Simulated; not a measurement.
# NiO (Fm-3m): phonons up a ladder of methods, part 4 of 4

Which level is worth its cost for the vibrations of NiO (Fm-3m)?

DFT PBEsol, scalar-relativistic, plane waves, PAW; PAW set soft_1 (the session's first sound run).

So far, highest optical mode at the zone centre (no LO-TO term) (cm⁻¹): step 12 (phonons at this level, level PBEsol+U, PAW; PAW set soft 1, U eff Ni: 6.2 eV) 529; step 14 (phonons at this level, level LDA, PAW; PAW set soft 1) 427.

**15. Relaxation at the next level, level PBE, PAW; PAW set soft 1**

PBE is the common GGA; it tends to give cells a little large. The cell is relaxed at this level first, starting from the base cell; the level goes from PBEsol, PAW; PAW set soft_1 to PBE, PAW; PAW set soft_1.

This step: DFT PBE, scalar-relativistic, plane waves, PAW; PAW set soft_1.

Input file input.yaml:

```yaml
crystal:
  lattice:
    - [2.0673069892, 0.0, -2.0673069892]
    - [2.0673069892, -2.0673069892, 0.0]
    - [-2.0394028253, -2.0394028253, -4.1067098145]
  atoms:
    - { symbol: Ni, position: [0.0, 0.5, 0.5], spin: -1.42 }
    - { symbol: Ni, position: [0.0, 0.0, 0.0], spin: 1.42 }
    - { symbol: O, position: [0.5, 0.25, 0.75] }
    - { symbol: O, position: [0.5, 0.75, 0.25] }
kpoints:
  mp_grid: { grid: [12, 12, 12] }
hamiltonian:
  xc: pbe
  pseudopotentials: { kind: paw, paw: { folder: soft_1 } }
scf:
  occupations: { method: gaussian, width: 0.02 }
output:
  forces: true
  stress: true
  eigenvalues: true
  populations: true
  write_density: true
  write_potential: true
  elf: true
  volumetric_format: npy
magnetization:
  spin_polarized: true
relax:
  adjacent_minimum: "off"
  f_tol: 0.001
  max_steps: 60
  cell: { stress_tol: 0.01 }
```

Launch:

```bash
> dft run input.yaml --threads 4 --pin off --max-ram 16384MiB --backend cpu --events-out ev --progress --plain --runs-dir out
```

Numbers of over 12 decimals in the logs are rounded to 6 here.

The program printed:

```text
[...]
Crystal: 4 atoms, lattice volume = 34.983 Å³
Basis set: ecut = 420 eV, 675 PW (Γ), exchange–correlation on 40×40×72 points (8 copies of the dense FFT grid, shifted against one another)
Bands: 31, of which v1, the nominal top of the filled ones, is band 24 counted from 1 (23 counted from 0)
Symmetry: 12 space group operations
[...]
- { symbol: Ni, position: [0.0, 0.0, 0.0] }
    - { symbol: O, position: [0.500000, 0.250000, 0.750000] }
    - { symbol: O, position: [0.500000, 0.75, 0.250000] }
--- Löwdin populations: 4 sites ---
  site symbol       q [e]    m [muB]
     0     Ni     16.9720    -1.3339
     1     Ni     16.9720     1.3339
     2      O      6.9159     0.0000
     3      O      6.9159     0.0000
  spilling = 0.004674 (of n_electrons = 48.000000)
[key lines of the parts left out:]
SCF converged after 7 iterations
Magnetization: 0.0000 μB (24.0000 up, 24.0000 down)
Free energy (F): -12811.885210 eV
Fermi energy:    13.973907 eV
P = ⅓ Tr σ = 0.0008 GPa (0.008 kbar)
```

It took 43 s on 4 threads of Arm Neoverse V1, shared host; peak memory 0.58 GiB; 2.7 min of CPU time.

The steps of the relaxation:

| step | energy less that of the first step (eV) | largest force component (eV/Å) | pressure (GPa) | volume (Å³) |
| --- | --- | --- | --- | --- |
| 1 | 0.0000 | 0.0000 | 11.36 | 34.98 |
| 2 | -0.0425 | 0.0000 | 5.67 | 35.84 |
| 3 | -0.0564 | 0.0000 | 0.42 | 36.74 |
| 4 | -0.0563 | 0.0000 | 0.02 | 36.81 |
| 5 | -0.0563 | 0.0000 | 0.00 | 36.81 |
| 6* | -0.0635 | 0.0000 | 0.27 | 36.81 |
| 7 | -0.0634 | 0.0000 | 0.01 | 36.86 |
| 8 | -0.0634 | 0.0000 | 0.00 | 36.86 |
| 9* | -0.0636 | 0.0000 | 0.00 | 36.86 |

Relaxation steps marked * repeat the geometry before them on a plane-wave basis chosen anew for their cell, so energy and pressure can jump there.

Forces are held to the 12 operations that the run works with; a distortion that breaks them can't arise in this run.

| conventional cell, symmetrised | before | after | change |
| --- | --- | --- | --- |
| a (Å) | 2.924 | 2.972 | +1.6 % |
| b (Å) | 2.924 | 2.972 | +1.6 % |
| c (Å) | 7.089 | 7.231 | +2.0 % |
| volume (Å³/atom) | 8.75 | 9.22 | +5.4 % |

The volume is 9.22 Å³/atom, +5.4 % against the base level.

**16. Phonons at this level, level PBE, PAW; PAW set soft 1**

Phonons at this level's own cell.

input.yaml, the sections that differ from step 15:

```yaml
crystal:
  lattice:
    - [2.1012148356, 0.0, -2.1012148356]
    - [2.1012148356, -2.1012148356, 0.0]
    - [-2.0827957128, -2.0827957128, -4.1840105484]
  atoms:
    - { symbol: Ni, position: [0.0, 0.5, 0.5], spin: -1.51 }
    - { symbol: Ni, position: [0.0, 0.0, 0.0], spin: 1.51 }
    - { symbol: O, position: [0.5, 0.25, 0.75] }
    - { symbol: O, position: [0.5, 0.75, 0.25] }
output:
  eigenvalues: true
  populations: true
phonons:
  method: dfpt
  dielectric: true
  rigid_motions: translations
# kpoints, hamiltonian, scf, magnetization: as in step 15
# relax: removed
```

The program printed:

```text
[...]
Crystal: 4 atoms, lattice volume = 36.864 Å³
Basis set: ecut = 420 eV, 707 PW (Γ), exchange–correlation on 72×72×72 points (8 copies of the dense FFT grid, shifted against one another)
Bands: 31, of which v1, the nominal top of the filled ones, is band 24 counted from 1 (23 counted from 0)
Symmetry: 12 space group operations
[...]
k-points: 189 of 1728
[...]
ω (cm⁻¹)  modes    IR ((D/Å)²/amu)
[...]
313.57      1            22.5374
        341.17      1            18.7489
        422.71      1            19.9387
        425.76      1             0.0000
--- Löwdin populations: 4 sites ---
  site symbol       q [e]    m [muB]
     0     Ni     16.9720    -1.3339
     1     Ni     16.9720     1.3339
     2      O      6.9159    -0.0000
     3      O      6.9159    -0.0000
  spilling = 0.004674 (of n_electrons = 48.000000)
[key lines of the parts left out:]
SCF converged after 4 iterations
Magnetization: 0.0000 μB (24.0000 up, 24.0000 down)
Free energy (F): -12811.885210 eV
Fermi energy:    13.973904 eV
```

Run time: 8.6 min. Hardware: 4 threads; peak memory 5 GiB; 34 min of CPU time.

Without the LO-TO term. Patterns of degenerate modes are one choice out of their space. Modes at Γ, with each element's share of the kinetic energy:

| mode | frequency (cm⁻¹) | Ni % | O % |
| --- | --- | --- | --- |
| 1 | 0.0 | 79 | 21 |
| 2 | 0.0 | 79 | 21 |
| 3 | 0.0 | 79 | 21 |
| 4 | 180.4 | 100 | 0 |
| 5 | 180.4 | 100 | 0 |
| 6 | 263.1 | 0 | 100 |
| 7 | 263.1 | 0 | 100 |
| 8 | 276.8 | 100 | 0 |
| 9 | 300.4 | 21 | 79 |
| 10 | 341.2 | 21 | 79 |
| 11 | 341.2 | 21 | 79 |
| 12 | 425.8 | 0 | 100 |

Displacements in mode 4 (180.4 cm⁻¹), the largest set to 1:
```
Ni1  0.86 -1.00  0.14
Ni2 -0.86  1.00 -0.14
O3   0.00  0.00  0.00
O4   0.00  0.00  0.00
```

Displacements in mode 12 (425.8 cm⁻¹), the largest set to 1:
```
Ni1  0.00  0.00  0.00
Ni2  0.00  0.00  0.00
O3   1.00  1.00  1.00
O4  -1.00 -1.00 -1.00
```

The highest optical mode at the zone centre (no LO-TO term) is 425.8 cm⁻¹, -5.7 cm⁻¹ against the base run, at a volume +5.4 % from the base. Acoustic zeros apart, the lowest mode solved is real, 180 cm⁻¹.

**17. Comparing the runs**

Times are for 4 threads of Arm Neoverse V1, shared host. Results by setting:

| no. | level | highest optical mode at the zone centre (no LO-TO term) (cm⁻¹) | volume per atom (Å³) | lowest optical zone-centre mode (cm⁻¹) | time | memory (GiB) |
| --- | --- | --- | --- | --- | --- | --- |
| 1 | PBEsol, PAW; PAW set soft_1 | 431.4 | 8.746 | 190.7 | 6.4 min | 5.3 |
| 2 | PBEsol+U, PAW; PAW set soft_1 | 529.4 | 9.173 | 201.0 | 6.9 min | 3.5 |
| 3 | LDA, PAW; PAW set soft_1 | 427.3 | 8.380 | 193.4 | 8 min | 9.5 |
| 4 | PBE, PAW; PAW set soft_1 | 425.8 | 9.216 | 180.4 | 8.6 min | 5.0 |

**18. What came out**

```yaml
highest_optical_mode_at_the_zone_centre_no_lo_to_term_pbesol_paw_paw_set_soft_1: 431 cm⁻¹
highest_optical_mode_at_the_zone_centre_no_lo_to_term_pbesol_u_paw_paw_set_soft_1: 529 cm⁻¹
highest_optical_mode_at_the_zone_centre_no_lo_to_term_lda_paw_paw_set_soft_1: 427 cm⁻¹
highest_optical_mode_at_the_zone_centre_no_lo_to_term_pbe_paw_paw_set_soft_1: 426 cm⁻¹
```

What this shows: Across the rungs the highest optical mode at the zone centre (no LO-TO term) spans 426 cm⁻¹ (PBE, PAW; PAW set soft_1) to 529 cm⁻¹ (PBEsol+U, PAW; PAW set soft_1), a spread of 24.0 % of the base value, while the cell spans 8.38 (LDA, PAW; PAW set soft_1) to 9.22 Å³/atom (PBE, PAW; PAW set soft_1). The phonon runs cost from 25 min (PBEsol, PAW; PAW set soft_1) to 34 min (PBE, PAW; PAW set soft_1) of CPU time. The lowest optical mode at Γ spans 180 cm⁻¹ (PBE, PAW; PAW set soft_1) to 201 cm⁻¹ (PBEsol+U, PAW; PAW set soft_1). With the field response the log warns that the k mesh is coarse for the force constants too, so the frequencies may not be converged. The magnetic order is imposed (antiferromagnetic, q = (0.5, 0.5, 0.5), in the reciprocal basis of the primitive cell) and the runs use its cell of 4 atoms, a multiple of the chemical cell, so that Γ here also holds zone-boundary modes of the chemical cell; it can lower the symmetry of the database entry. The magnetic state is the one that the run reached from its starting moments; a lower one was not ruled out. The PAW files were made for PBE and serve the other functionals too. These are harmonic frequencies at zero temperature: anharmonic shifts, linewidths and thermal expansion are left out.

[Logs are printed without paths, hosts, clocks, repeated set-up lines and the standing remarks that a program may print on its own settings, such as how far it seeks lower states.]

[Hosts, paths, dates, database ids (printed as entryN), source tags and the programs' standing remarks are cut or masked in the printed files.]
